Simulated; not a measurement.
# B_N in AlN (F-43m), charge 0

Aim: the structure, spin and electronic states of B_N in AlN (F-43m) with charge 0. The model is a cell of 54 host atoms with 1 N taken out and 1 B put in.

Calculated with an electronic-structure code; plane-wave PAW DFT, r2SCAN; relaxation and single points of a defect supercell.

## Step 1: The starting structure

The cell holds 54 atoms: 27 Al, 26 N and 1 B. Its edges and angles: a = 9.269 Å, b = 9.269 Å, c = 9.269 Å, α = 60.0°, β = 60.0°, γ = 60.0°. It derives from AlN (space group F-43m). Nearest the centre at fractional (0.417, 0.417, 0.417): B28 at 0.00 Å, Al29 at 1.89 Å, Al45 at 1.89 Å, Al33 at 1.89 Å, Al27 at 1.89 Å, N30 at 3.09 Å, N24 at 3.09 Å, N12 at 3.09 Å.

As a file:

```xyz
54
Lattice="0.0000 6.5542 6.5542 6.5542 0.0000 6.5542 6.5542 6.5542 0.0000" Properties=species:S:1:pos:R:3 pbc="T T T"
Al    0.0000    0.0000    0.0000
N     1.0924    1.0924    1.0924
Al    2.1847    2.1847    0.0000
N     3.2771    3.2771    1.0924
Al    4.3695    4.3695    0.0000
N     5.4618    5.4618    1.0924
Al    2.1847    0.0000    2.1847
N     3.2771    1.0924    3.2771
Al    4.3695    2.1847    2.1847
N     5.4618    3.2771    3.2771
Al    6.5542    4.3695    2.1847
N     7.6466    5.4618    3.2771
Al    4.3695    0.0000    4.3695
N     5.4618    1.0924    5.4618
Al    6.5542    2.1847    4.3695
N     7.6466    3.2771    5.4618
Al    8.7389    4.3695    4.3695
N     9.8313    5.4618    5.4618
Al    0.0000    2.1847    2.1847
N     1.0924    3.2771    3.2771
Al    2.1847    4.3695    2.1847
N     3.2771    5.4618    3.2771
Al    4.3695    6.5542    2.1847
N     5.4618    7.6466    3.2771
Al    2.1847    2.1847    4.3695
N     3.2771    3.2771    5.4618
Al    4.3695    4.3695    4.3695
B     5.4618    5.4618    5.4618
Al    6.5542    6.5542    4.3695
N     7.6466    7.6466    5.4618
Al    4.3695    2.1847    6.5542
N     5.4618    3.2771    7.6466
Al    6.5542    4.3695    6.5542
N     7.6466    5.4618    7.6466
Al    8.7389    6.5542    6.5542
N     9.8313    7.6466    7.6466
Al    0.0000    4.3695    4.3695
N     1.0924    5.4618    5.4618
Al    2.1847    6.5542    4.3695
N     3.2771    7.6466    5.4618
Al    4.3695    8.7389    4.3695
N     5.4618    9.8313    5.4618
Al    2.1847    4.3695    6.5542
N     3.2771    5.4618    7.6466
Al    4.3695    6.5542    6.5542
N     5.4618    7.6466    7.6466
Al    6.5542    8.7389    6.5542
N     7.6466    9.8313    7.6466
Al    4.3695    4.3695    8.7389
N     5.4618    5.4618    9.8313
Al    6.5542    6.5542    8.7389
N     7.6466    7.6466    9.8313
Al    8.7389    8.7389    8.7389
N     9.8313    9.8313    9.8313
```

Known beforehand: the electronic dielectric constant, 4.64, and the static one, 8.51, computed on the host (DFPT, PBEsol, on the r2SCAN cell), and a cell off the functional's own equilibrium shifts the ionic part.

The cell's shortest repeat is 9.3 Å.

## Step 2: Geometry, r2SCAN

Random displacements of about 0.05 Å break the site symmetry at the start, so that the relaxation can reach a distorted minimum if there is one. Forces are taken at one point at (¼, ¼, ¼).

The input, q0.relax/input.yaml:

```yaml
crystal:
  lattice:
    - [0.0, 6.55418986, 6.55418986]
    - [6.55418986, 0.0, 6.55418986]
    - [6.55418986, 6.55418986, 0.0]
  atoms:
    - { symbol: Al, position: [0.0, 0.0, 0.0] }
    - { symbol: "N", position: [0.08333333, 0.08333333, 0.08333333] }
    - { symbol: Al, position: [0.0, 0.0, 0.33333333] }
    - { symbol: "N", position: [0.08333333, 0.08333333, 0.41666667] }
    - { symbol: Al, position: [0.0, 0.0, 0.66666667] }
    - { symbol: "N", position: [0.08333333, 0.08333333, 0.75] }
    - { symbol: Al, position: [0.0, 0.33333333, 0.0] }
    - { symbol: "N", position: [0.08333333, 0.41666667, 0.08333333] }
    - { symbol: Al, position: [0.0, 0.33333333, 0.33333333] }
    - { symbol: "N", position: [0.08333333, 0.41666667, 0.41666667] }
    - { symbol: Al, position: [0.0, 0.33333333, 0.66666667] }
    - { symbol: "N", position: [0.08333333, 0.41666667, 0.75] }
    - { symbol: Al, position: [0.0, 0.66666667, 0.0] }
    - { symbol: "N", position: [0.08333333, 0.75, 0.08333333] }
    - { symbol: Al, position: [0.0, 0.66666667, 0.33333333] }
    - { symbol: "N", position: [0.08333333, 0.75, 0.41666667] }
    - { symbol: Al, position: [0.0, 0.66666667, 0.66666667] }
    - { symbol: "N", position: [0.08333333, 0.75, 0.75] }
    - { symbol: Al, position: [0.33333333, 0.0, 0.0] }
    - { symbol: "N", position: [0.41666667, 0.08333333, 0.08333333] }
    - { symbol: Al, position: [0.33333333, 0.0, 0.33333333] }
    - { symbol: "N", position: [0.41666667, 0.08333333, 0.41666667] }
    - { symbol: Al, position: [0.33333333, 0.0, 0.66666667] }
    - { symbol: "N", position: [0.41666667, 0.08333333, 0.75] }
    - { symbol: Al, position: [0.33333333, 0.33333333, 0.0] }
    - { symbol: "N", position: [0.41666667, 0.41666667, 0.08333333] }
    - { symbol: Al, position: [0.33333333, 0.33333333, 0.33333333] }
    - { symbol: B, position: [0.41666667, 0.41666667, 0.41666667] }
    - { symbol: Al, position: [0.33333333, 0.33333333, 0.66666667] }
    - { symbol: "N", position: [0.41666667, 0.41666667, 0.75] }
    - { symbol: Al, position: [0.33333333, 0.66666667, 0.0] }
    - { symbol: "N", position: [0.41666667, 0.75, 0.08333333] }
    - { symbol: Al, position: [0.33333333, 0.66666667, 0.33333333] }
    - { symbol: "N", position: [0.41666667, 0.75, 0.41666667] }
    - { symbol: Al, position: [0.33333333, 0.66666667, 0.66666667] }
    - { symbol: "N", position: [0.41666667, 0.75, 0.75] }
    - { symbol: Al, position: [0.66666667, 0.0, 0.0] }
    - { symbol: "N", position: [0.75, 0.08333333, 0.08333333] }
    - { symbol: Al, position: [0.66666667, 0.0, 0.33333333] }
    - { symbol: "N", position: [0.75, 0.08333333, 0.41666667] }
    - { symbol: Al, position: [0.66666667, 0.0, 0.66666667] }
    - { symbol: "N", position: [0.75, 0.08333333, 0.75] }
    - { symbol: Al, position: [0.66666667, 0.33333333, 0.0] }
    - { symbol: "N", position: [0.75, 0.41666667, 0.08333333] }
    - { symbol: Al, position: [0.66666667, 0.33333333, 0.33333333] }
    - { symbol: "N", position: [0.75, 0.41666667, 0.41666667] }
    - { symbol: Al, position: [0.66666667, 0.33333333, 0.66666667] }
    - { symbol: "N", position: [0.75, 0.41666667, 0.75] }
    - { symbol: Al, position: [0.66666667, 0.66666667, 0.0] }
    - { symbol: "N", position: [0.75, 0.75, 0.08333333] }
    - { symbol: Al, position: [0.66666667, 0.66666667, 0.33333333] }
    - { symbol: "N", position: [0.75, 0.75, 0.41666667] }
    - { symbol: Al, position: [0.66666667, 0.66666667, 0.66666667] }
    - { symbol: "N", position: [0.75, 0.75, 0.75] }
  host:
    repeats: [3, 3, 3]
    atoms:
      - { symbol: Al, position: [0.0, 0.0, 0.0] }
      - { symbol: "N", position: [0.25, 0.25, 0.25] }
basis:
  ecutwfc: 500
  xc_grid: 2
hamiltonian:
  xc: r2scan
  pseudopotentials: { kind: paw, paw: { folder: soft_1 } }
kpoints:
  mp_grid: { grid: [1, 1, 1], shift: [0.25, 0.25, 0.25] }
scf:
  occupations: { method: fixed }
  max_iter: 80
output:
  forces: true
  charged_corrections:
    epsilon: 4.64
    static_epsilon: 8.51
    defect_position: [0.416667, 0.416667, 0.416667]
relax:
  f_tol: 0.02
  max_steps: 80
  random_displacement: { amplitude: 0.05, seed: 5335 }
checkpoint:
  write: "../q0.relax.run"
  compress: false
  write_wavefunctions: true
  write_every: 100000
```

The run is started by

```console
dft run input.yaml --threads 4 --pin off --max-ram 7536MiB --backend cpu --events-out ev --progress --plain --runs-dir out
```

Numbers of over 12 decimals in the logs are rounded to 6 here.

What it wrote:

```text
[... repeated set-up lines and file paths are left out, and long positions are rounded to six places ...]
Engine: dft, aarch64-unknown-linux-gnu
Pseudopotentials: kind: paw
Pseudopotential: Al, paw, valence charge 3, recommended cutoff 500 eV (meta_gga), soft_1/Al.paw
Pseudopotential: N, paw, valence charge 5, recommended cutoff 500 eV (meta_gga), soft_1/N.paw
Pseudopotential: B, paw, valence charge 3, recommended cutoff 500 eV (meta_gga), soft_1/B.paw
Functional definition: r2SCAN
  parameter k0 = 0.174
  parameter k1 = 0.065
  parameter a1 = 4.9479
  exchange = r2scan_x(k0 = k0, k1 = k1, a1 = a1)
  correlation = r2scan_c
Crystal: 54 atoms, lattice volume = 563.102 Å³
Basis set: ecut = 500 eV, 14331 PW (Γ), exchange–correlation on 144×144×144 points (8 copies of the dense FFT grid, shifted against one another)
Bands: 161, of which v1, the nominal top of the filled ones, is band 107 counted from 1 (106 counted from 0)
Symmetry: 1 space group operations
k-points: 1
Non-local potential: Al, projectors of the file, l = 0: 2, l = 1: 2, l = 2: 1
Non-local potential: N, projectors of the file, l = 0: 2, l = 1: 2, l = 2: 1
Non-local potential: B, projectors of the file, l = 0: 2, l = 1: 2, l = 2: 1
PAW form: soft (Blöchl's): semilocal exchange-correlation on the pseudo side does not see the compensation charge
PAW frozen core: Al, regenerated for the run's functional (the file was generated under x = pbe(κ = 0.804, μ = 0.219515), c = pbe(β = 0.066725))
PAW frozen core: N, regenerated for the run's functional (the file was generated under x = pbe(κ = 0.804, μ = 0.219515), c = pbe(β = 0.066725))
PAW frozen core: B, regenerated for the run's functional (the file was generated under x = pbe(κ = 0.804, μ = 0.219515), c = pbe(β = 0.066725))
PAW one-centre angular grid: Al, 302 points (default); XC on 160 Gauss nodes
PAW one-centre angular grid: N, 302 points (default); XC on 160 Gauss nodes
PAW one-centre angular grid: B, 302 points (default); XC on 223 of its mesh's 2233 points in the sphere
Initial density: superposition of atomic densities (chi_scale 0.1, normalization cell, long waves kept (reshape's long-wave potential 0.25 eV rms))
Initial wavefunctions: pseudopotential atomic-orbital guess
Functional: x = r2scan, c = r2scan; τ floored in thin density (d = 2e-4 eV/Å³)
SCF iter   1: F=—  HF=-24855.925967 eV  |F-HF|=—  |Δ(HF+E_count)|=         —  Δρ=1.33e-1  dr2=1.34e2  dr2_τ=1.41e1  ethr=3.10e-3  ⟨swp⟩=4.0  Hψ=531  notcnv=0  defer=52
preconditioner: auto → Resta (q_TF=auto, 2.322 Å⁻¹)  ε∞=3.3  [insulator: Δε(μ)=0.027 eV  Ē_g=15.012 eV  n_scr=112 (ndim 8)  ℏωp=22.9 eV  f_vac=0.000  ε∞_Penn≈3.3]
SCF iter   2: F=—  HF=-24824.099453 eV  |F-HF|=—  |Δ(HF+E_count)|=    3.18e1  Δρ=4.87e-2  dr2=1.09e1  dr2_τ=2.37e0  ethr=3.10e-3  ⟨swp⟩=4.0  Hψ=289  notcnv=0  defer=50
SCF iter   3: F=—  HF=-24826.749375 eV  |F-HF|=—  |Δ(HF+E_count)|=    2.65e0  Δρ=3.13e-2  dr2=4.91e0  dr2_τ=2.65e-1  ethr=3.10e-3  ⟨swp⟩=3.0  Hψ=277  notcnv=0  defer=50
SCF iter   4: F=—  HF=-24826.967305 eV  |F-HF|=—  |Δ(HF+E_count)|=   2.18e-1  Δρ=2.14e-2  dr2=2.93e0  dr2_τ=2.19e-1  ethr=2.30e-3  ⟨swp⟩=2.0  Hψ=197  notcnv=0  defer=52
SCF iter   5: F=—  HF=-24826.636298 eV  |F-HF|=—  |Δ(HF+E_count)|=   3.31e-1  Δρ=1.22e-2  dr2=9.81e-1  dr2_τ=1.77e-2  ethr=1.37e-3  ⟨swp⟩=2.0  Hψ=173  notcnv=0  defer=51
SCF iter   6: F=—  HF=-24826.675817 eV  |F-HF|=—  |Δ(HF+E_count)|=   3.95e-2  Δρ=1.44e-2  dr2=1.29e0  dr2_τ=2.28e-2  ethr=4.58e-4  ⟨swp⟩=2.0  Hψ=112  notcnv=0  defer=52
SCF iter   7: F=—  HF=-24826.638287 eV  |F-HF|=—  |Δ(HF+E_count)|=   3.75e-2  Δρ=1.25e-2  dr2=9.78e-1  dr2_τ=6.57e-3  ethr=4.58e-4  ⟨swp⟩=2.0  Hψ=112  notcnv=0  defer=50
SCF iter   8: F=—  HF=-24826.633996 eV  |F-HF|=—  |Δ(HF+E_count)|=   4.29e-3  Δρ=1.31e-2  dr2=1.04e0  dr2_τ=1.81e-2  ethr=4.57e-4  ⟨swp⟩=1.0  Hψ=111  notcnv=0  defer=50
SCF iter   9: F=—  HF=-24826.617674 eV  |F-HF|=—  |Δ(HF+E_count)|=   1.63e-2  Δρ=1.16e-2  dr2=8.29e-1  dr2_τ=5.31e-3  ethr=4.57e-4  ⟨swp⟩=1.0  Hψ=111  notcnv=0  defer=50
SCF iter  10: F=—  HF=-24826.602476 eV  |F-HF|=—  |Δ(HF+E_count)|=   1.52e-2  Δρ=7.39e-3  dr2=3.48e-1  dr2_τ=8.51e-3  ethr=3.88e-4  ⟨swp⟩=1.0  Hψ=111  notcnv=0  defer=50
SCF iter  11: F=—  HF=-24826.601236 eV  |F-HF|=—  |Δ(HF+E_count)|=   1.24e-3  Δρ=5.83e-3  dr2=2.10e-1  dr2_τ=1.46e-3  ethr=1.62e-4  ⟨swp⟩=1.0  Hψ=111  notcnv=0  defer=50
SCF iter  12: F=—  HF=-24826.606232 eV  |F-HF|=—  |Δ(HF+E_count)|=   5.00e-3  Δρ=1.07e-2  dr2=6.93e-1  dr2_τ=1.20e-2  ethr=9.80e-5  ⟨swp⟩=1.0  Hψ=111  notcnv=0  defer=50  recentre
SCF iter  13: F=—  HF=-24826.603916 eV  |F-HF|=—  |Δ(HF+E_count)|=   2.32e-3  Δρ=8.27e-3  dr2=4.36e-1  dr2_τ=8.79e-3  ethr=9.80e-5  ⟨swp⟩=1.0  Hψ=111  notcnv=0  defer=50
SCF iter  14: F=—  HF=-24826.603627 eV  |F-HF|=—  |Δ(HF+E_count)|=   2.89e-4  Δρ=8.37e-3  dr2=4.47e-1  dr2_τ=2.91e-3  ethr=9.80e-5  ⟨swp⟩=1.0  Hψ=111  notcnv=0  defer=50
SCF iter  15: F=—  HF=-24826.600162 eV  |F-HF|=—  |Δ(HF+E_count)|=   3.46e-3  Δρ=9.39e-4  dr2=5.65e-3  dr2_τ=8.17e-4  ethr=9.80e-5  ⟨swp⟩=1.0  Hψ=111  notcnv=0  defer=50
SCF iter  16: F=—  HF=-24826.600315 eV  |F-HF|=—  |Δ(HF+E_count)|=   1.53e-4  Δρ=2.27e-3  dr2=3.28e-2  dr2_τ=4.22e-4  ethr=2.64e-6  ⟨swp⟩=2.0  Hψ=162  notcnv=0  defer=50
SCF iter  17: F=—  HF=-24826.600168 eV  |F-HF|=—  |Δ(HF+E_count)|=   1.46e-4  Δρ=4.29e-4  dr2=1.15e-3  dr2_τ=9.77e-5  ethr=2.64e-6  ⟨swp⟩=1.0  Hψ=111  notcnv=0  defer=50
SCF iter  18: F=—  HF=-24826.600234 eV  |F-HF|=—  |Δ(HF+E_count)|=   6.58e-5  Δρ=1.45e-3  dr2=1.35e-2  dr2_τ=1.91e-4  ethr=5.39e-7  ⟨swp⟩=1.0  Hψ=111  notcnv=0  defer=50  recentre
SCF iter  19: F=—  HF=-24826.600182 eV  |F-HF|=—  |Δ(HF+E_count)|=   5.22e-5  Δρ=4.51e-4  dr2=1.28e-3  dr2_τ=2.66e-5  ethr=5.39e-7  ⟨swp⟩=1.0  Hψ=111  notcnv=0  defer=50
SCF iter  20: F=—  HF=-24826.600185 eV  |F-HF|=—  |Δ(HF+E_count)|=   3.83e-6  Δρ=6.20e-4  dr2=2.44e-3  dr2_τ=1.92e-5  ethr=5.39e-7  ⟨swp⟩=1.0  Hψ=111  notcnv=0  defer=50
SCF iter  21: F=—  HF=-24826.600177 eV  |F-HF|=—  |Δ(HF+E_count)|=   8.79e-6  Δρ=1.23e-4  dr2=9.44e-5  dr2_τ=6.09e-7  ethr=5.39e-7  ⟨swp⟩=1.0  Hψ=111  notcnv=0  defer=50
SCF iter  22: F=-24826.600176 eV  HF=-24826.600177 eV  |F-HF|=1.66e-6  |Δ(HF+E_count)|=   7.02e-7  Δρ=2.25e-5  dr2=3.06e-6  dr2_τ=3.05e-8  ethr=4.67e-9  ⟨swp⟩=2.0  Hψ=378  notcnv=0
SCF 1 converged in 22 iterations: F = -24826.600176 eV  dr2 = 3.06e-6
  greatest PAW one-centre occupation: 0.800 electrons in one spin orbital (limit 2), on the N atom at site 23 (counted from 0), in its partial waves of l = 0
relax step   1: F+E_penalty+E_count = -24826.60017570 eV  Δ(F+E_penalty+E_count) = +0.000e0 eV  max|allowed force component| = 2.917e0 eV/Å  Δτ_max = 0.0000 Å  (22 SCF iters, dr2 threshold 1.00e-5 eV, accepted)
[... the SCF cycles and remarks between the steps are left out from here to the last step ...]
relax step   2: F+E_penalty+E_count = -24828.40194927 eV  Δ(F+E_penalty+E_count) = -1.802e0 eV  max|allowed force component| = 1.197e0 eV/Å  Δτ_max = 0.1178 Å  (19 SCF iters, dr2 threshold 1.00e-4 eV, accepted)
relax step   3: F+E_penalty+E_count = -24828.97583975 eV  Δ(F+E_penalty+E_count) = -5.739e-1 eV  max|allowed force component| = 9.706e-1 eV/Å  Δτ_max = 0.2000 Å  (7 SCF iters, dr2 threshold 8.95e-5 eV, accepted)
relax step   4: F+E_penalty+E_count = -24828.88937017 eV  Δ(F+E_penalty+E_count) = +8.647e-2 eV  max|allowed force component| = 9.334e-1 eV/Å  Δτ_max = 0.2000 Å  (6 SCF iters, dr2 threshold 1.00e-4 eV, rejected (line search))
relax step   5: F+E_penalty+E_count = -24829.13790279 eV  Δ(F+E_penalty+E_count) = -1.621e-1 eV  max|allowed force component| = 3.121e-1 eV/Å  Δτ_max = 0.0976 Å  (9 SCF iters, accepted)
relax step   6: F+E_penalty+E_count = -24828.98880803 eV  Δ(F+E_penalty+E_count) = +1.491e-1 eV  max|allowed force component| = 8.802e-1 eV/Å  Δτ_max = 0.0904 Å  (6 SCF iters, dr2 threshold 1.01e-5 eV, rejected (line search))
relax step   7: F+E_penalty+E_count = -24829.15613146 eV  Δ(F+E_penalty+E_count) = -1.823e-2 eV  max|allowed force component| = 3.042e-2 eV/Å  Δτ_max = 0.0234 Å  (8 SCF iters, accepted)
relax step   8: F+E_penalty+E_count = -24829.15676714 eV  Δ(F+E_penalty+E_count) = -6.357e-4 eV  max|allowed force component| = 2.056e-2 eV/Å  Δτ_max = 0.0039 Å  (6 SCF iters, accepted)
relax step   9: F+E_penalty+E_count = -24829.15318463 eV  Δ(F+E_penalty+E_count) = +3.583e-3 eV  max|allowed force component| = 2.003e-1 eV/Å  Δτ_max = 0.0305 Å  (7 SCF iters, rejected (line search))
relax step  10: F+E_penalty+E_count = -24829.15708863 eV  Δ(F+E_penalty+E_count) = -3.215e-4 eV  max|allowed force component| = 1.923e-2 eV/Å  Δτ_max = 0.0086 Å  (7 SCF iters, accepted)
relax step  11: F+E_penalty+E_count = -24829.15720528 eV  Δ(F+E_penalty+E_count) = -1.167e-4 eV  max|allowed force component| = 2.359e-2 eV/Å  Δτ_max = 0.0048 Å  (6 SCF iters, accepted)
relax step  12: F+E_penalty+E_count = -24829.15758643 eV  Δ(F+E_penalty+E_count) = -3.811e-4 eV  max|allowed force component| = 2.853e-2 eV/Å  Δτ_max = 0.0238 Å  (7 SCF iters, dr2 threshold 4.87e-7 eV, accepted)
relax step  13: F+E_penalty+E_count = -24829.15785799 eV  Δ(F+E_penalty+E_count) = -2.716e-4 eV  max|allowed force component| = 2.599e-2 eV/Å  Δτ_max = 0.0140 Å  (6 SCF iters, dr2 threshold 8.14e-7 eV, accepted)
relax step  14: F+E_penalty+E_count = -24829.15817655 eV  Δ(F+E_penalty+E_count) = -3.186e-4 eV  max|allowed force component| = 1.709e-2 eV/Å  Δτ_max = 0.0215 Å  (6 SCF iters, dr2 threshold 5.61e-7 eV, accepted)
iter 1 solved again at ethr=2.41e-10 eV; its pass at ethr=3.10e-3 eV (dr2=5.17e-7 eV) is discarded
SCF iter   1: F=—  HF=-24829.158177 eV  |F-HF|=—  |Δ(HF+E_count)|=         —  Δρ=9.79e-6  dr2=5.17e-7  dr2_τ=7.82e-8  ethr=2.41e-10  ⟨swp⟩=1.0  Hψ=380  notcnv=0  defer=50
SCF iter   2: F=-24829.158177 eV  HF=-24829.158177 eV  |F-HF|=4.47e-8  |Δ(HF+E_count)|=   9.23e-9  Δρ=3.77e-6  dr2=6.53e-8  dr2_τ=1.34e-8  ethr=4.67e-11  ⟨swp⟩=2.0  Hψ=488  notcnv=0
SCF 15 converged in 2 iterations: F = -24829.158177 eV  dr2 = 6.53e-8
relax step  15: F+E_penalty+E_count = -24829.15817677 eV  Δ(F+E_penalty+E_count) = -2.282e-7 eV  max|allowed force component| = 1.710e-2 eV/Å  Δτ_max = 0.0000 Å  (2 SCF iters, accepted)
NSCF: frozen V_eff on 1 k-points
the band table was solved once a step of the walk had ended and its energy, with any forces and stress, was formed, with the checks that follow a solve (940 applications of the Hamiltonian). They found nothing against the state; [...]
iter 1 solved again at ethr=3.05e-11 eV; its pass at ethr=3.10e-3 eV (dr2=6.52e-8 eV) is discarded
SCF iter   1: F=—  HF=-24829.158177 eV  |F-HF|=—  |Δ(HF+E_count)|=         —  Δρ=3.77e-6  dr2=6.53e-8  dr2_τ=1.34e-8  ethr=3.05e-11  ⟨swp⟩=1.0  Hψ=450  notcnv=0
SCF iter   2: F=-24829.158177 eV  HF=-24829.158177 eV  |F-HF|=2.02e-8  |Δ(HF+E_count)|=   3.22e-8  Δρ=2.34e-6  dr2=2.64e-8  dr2_τ=5.03e-10  ethr=3.05e-11  ⟨swp⟩=3.0  Hψ=374  notcnv=0
SCF 16 converged in 2 iterations: F = -24829.158177 eV  dr2 = 2.64e-8
NSCF: frozen V_eff on 1 k-points
the band table was solved once a step of the walk had ended and its energy, with any forces and stress, was formed, with the checks that follow a solve (630 applications of the Hamiltonian). They found nothing against the state; [...]
SCF converged after 2 iterations
Free energy (F): -24829.158177 eV
Harris-Foulkes:  -24829.158177 eV  (|F-HF|=2.02e-8)
Internal energy: -24829.158177 eV  (E = F + TS)
E sigma→0 (E₀):  -24829.158177 eV
Fermi energy:    8.486686 eV
--- Per-component energies (eV) ---
  E_band       = 326.179632
  E_kinetic    = 4191.197782
  E_local      = -5571.933998  (includes V_loc(G=0)·N_el)
  E_nonlocal   = 1154.400959
  E_hartree    = 2087.239755
  E_xc         = -2572.927754
  E_vxc        = -3140.006510  (∫ρ·V_xc dr)
  E_paw        = -16286.654053  (= ΣΔE_a)
  E_vpaw       = -648.368665  (= ΣTr[D̂ρ^β])
  E_aug_tail   = -0.000092  (compensation charges beyond the density's cutoff)
  E_vtau       = 166.410777  (kinetic-family band-sum trace: ∫τ·v_τ [+ j·A + Jᵃ·Aᵃ] dr)
  E_ewald      = -7828.070730
  E_core_change = -2.410046  (= ΣΔE_core)
  E_smearing   = -0.000000  (= −TS)
  E_closure    = 0.000000  (closes the sum)
  Σ components = -24829.158177   (vs F -24829.158177, Δ=0.00e0)
--- Forces (eV/Å), atoms counted from 1 ---
  atom   1  Al     0.00451769    -0.00567165     0.00873445
  atom   2  N     -0.00009147     0.00171055    -0.00465538
  [... 9 atoms left out ...]
  atom  12  N      0.00756199     0.00387967    -0.00250489
  [... 3 atoms left out ...]
  atom  16  N     -0.01636890     0.00279958     0.00030839
  [... 10 atoms left out ...]
  atom  27  Al     0.00395908    -0.00235445     0.00594054
  atom  28  B     -0.00993544     0.00320032     0.00788540
  atom  29  Al     0.00772930    -0.00691366    -0.00128735
  atom  30  N      0.00440361     0.01293496     0.00186199
  [... 2 atoms left out ...]
  atom  33  Al    -0.00092297     0.00402680    -0.00596946
  atom  34  N     -0.01022124     0.00185828     0.00455766
  [... 10 atoms left out ...]
  atom  45  Al    -0.00405377    -0.01648324     0.00497588
  atom  46  N     -0.00514847    -0.00137613     0.01083001
  [... 8 atoms left out ...]
  max |Σ_I F_I| component: 3.29e-2 eV/Å
--- Band table (eV) ---
  k-point 0: bands = ["-8.9346", "-8.2075", "-7.8460", "-7.8146", [... 153 left out ...] "18.0698", "18.1942", "18.4260", "18.6986"]
--- Relaxed structure (15 steps of the walk, 12 accepted, 0 SCFs on fresh bases) ---
  F+E_penalty+E_count = -24829.15817677 eV   max|allowed force component| = 1.710e-2 eV/Å
  atoms:
    - { symbol: Al, position: [-0.000366, -0.000891, -0.000657] }
    - { symbol: N, position: [0.081598, 0.085694, 0.081658] }
    [... 9 atoms left out ...]
    - { symbol: N, position: [0.092115, 0.415177, 0.743591] }
    [... 3 atoms left out ...]
    - { symbol: N, position: [0.075860, 0.758486, 0.416117] }
    [... 10 atoms left out ...]
    - { symbol: Al, position: [0.323700, 0.327095, 0.325190] }
    - { symbol: B, position: [0.397983, 0.430601, 0.406832] }
    - { symbol: Al, position: [0.347543, 0.319394, 0.676793] }
    - { symbol: N, position: [0.420574, 0.416179, 0.752243] }
    [... 2 atoms left out ...]
    - { symbol: Al, position: [0.326162, 0.689406, 0.322704] }
    - { symbol: N, position: [0.415578, 0.757163, 0.415131] }
    [... 10 atoms left out ...]
    - { symbol: Al, position: [0.673732, 0.323815, 0.346755] }
    - { symbol: N, position: [0.750742, 0.417346, 0.420856] }
    [... 8 atoms left out ...]
```

Wall time 2.1 min (4 threads of Arm Neoverse V1, shared host); peak memory 1.2 GiB; 8.1 min of CPU time.

(Continued in part 2 of 2.)

[Logs are printed without paths, hosts, clocks, repeated set-up lines and the standing remarks that a program may print on its own settings, such as how far it seeks lower states.]

[Hosts, paths, dates, database ids (printed as entryN), source tags and the programs' standing remarks are cut or masked in the printed files.]

[A defect's name tells the site on which it was built; relaxed atoms can leave that site.]

[For some hosts the program warned that the k-mesh of the response run may be too coarse for force constants and the static dielectric constant; such warnings are not shown here.]
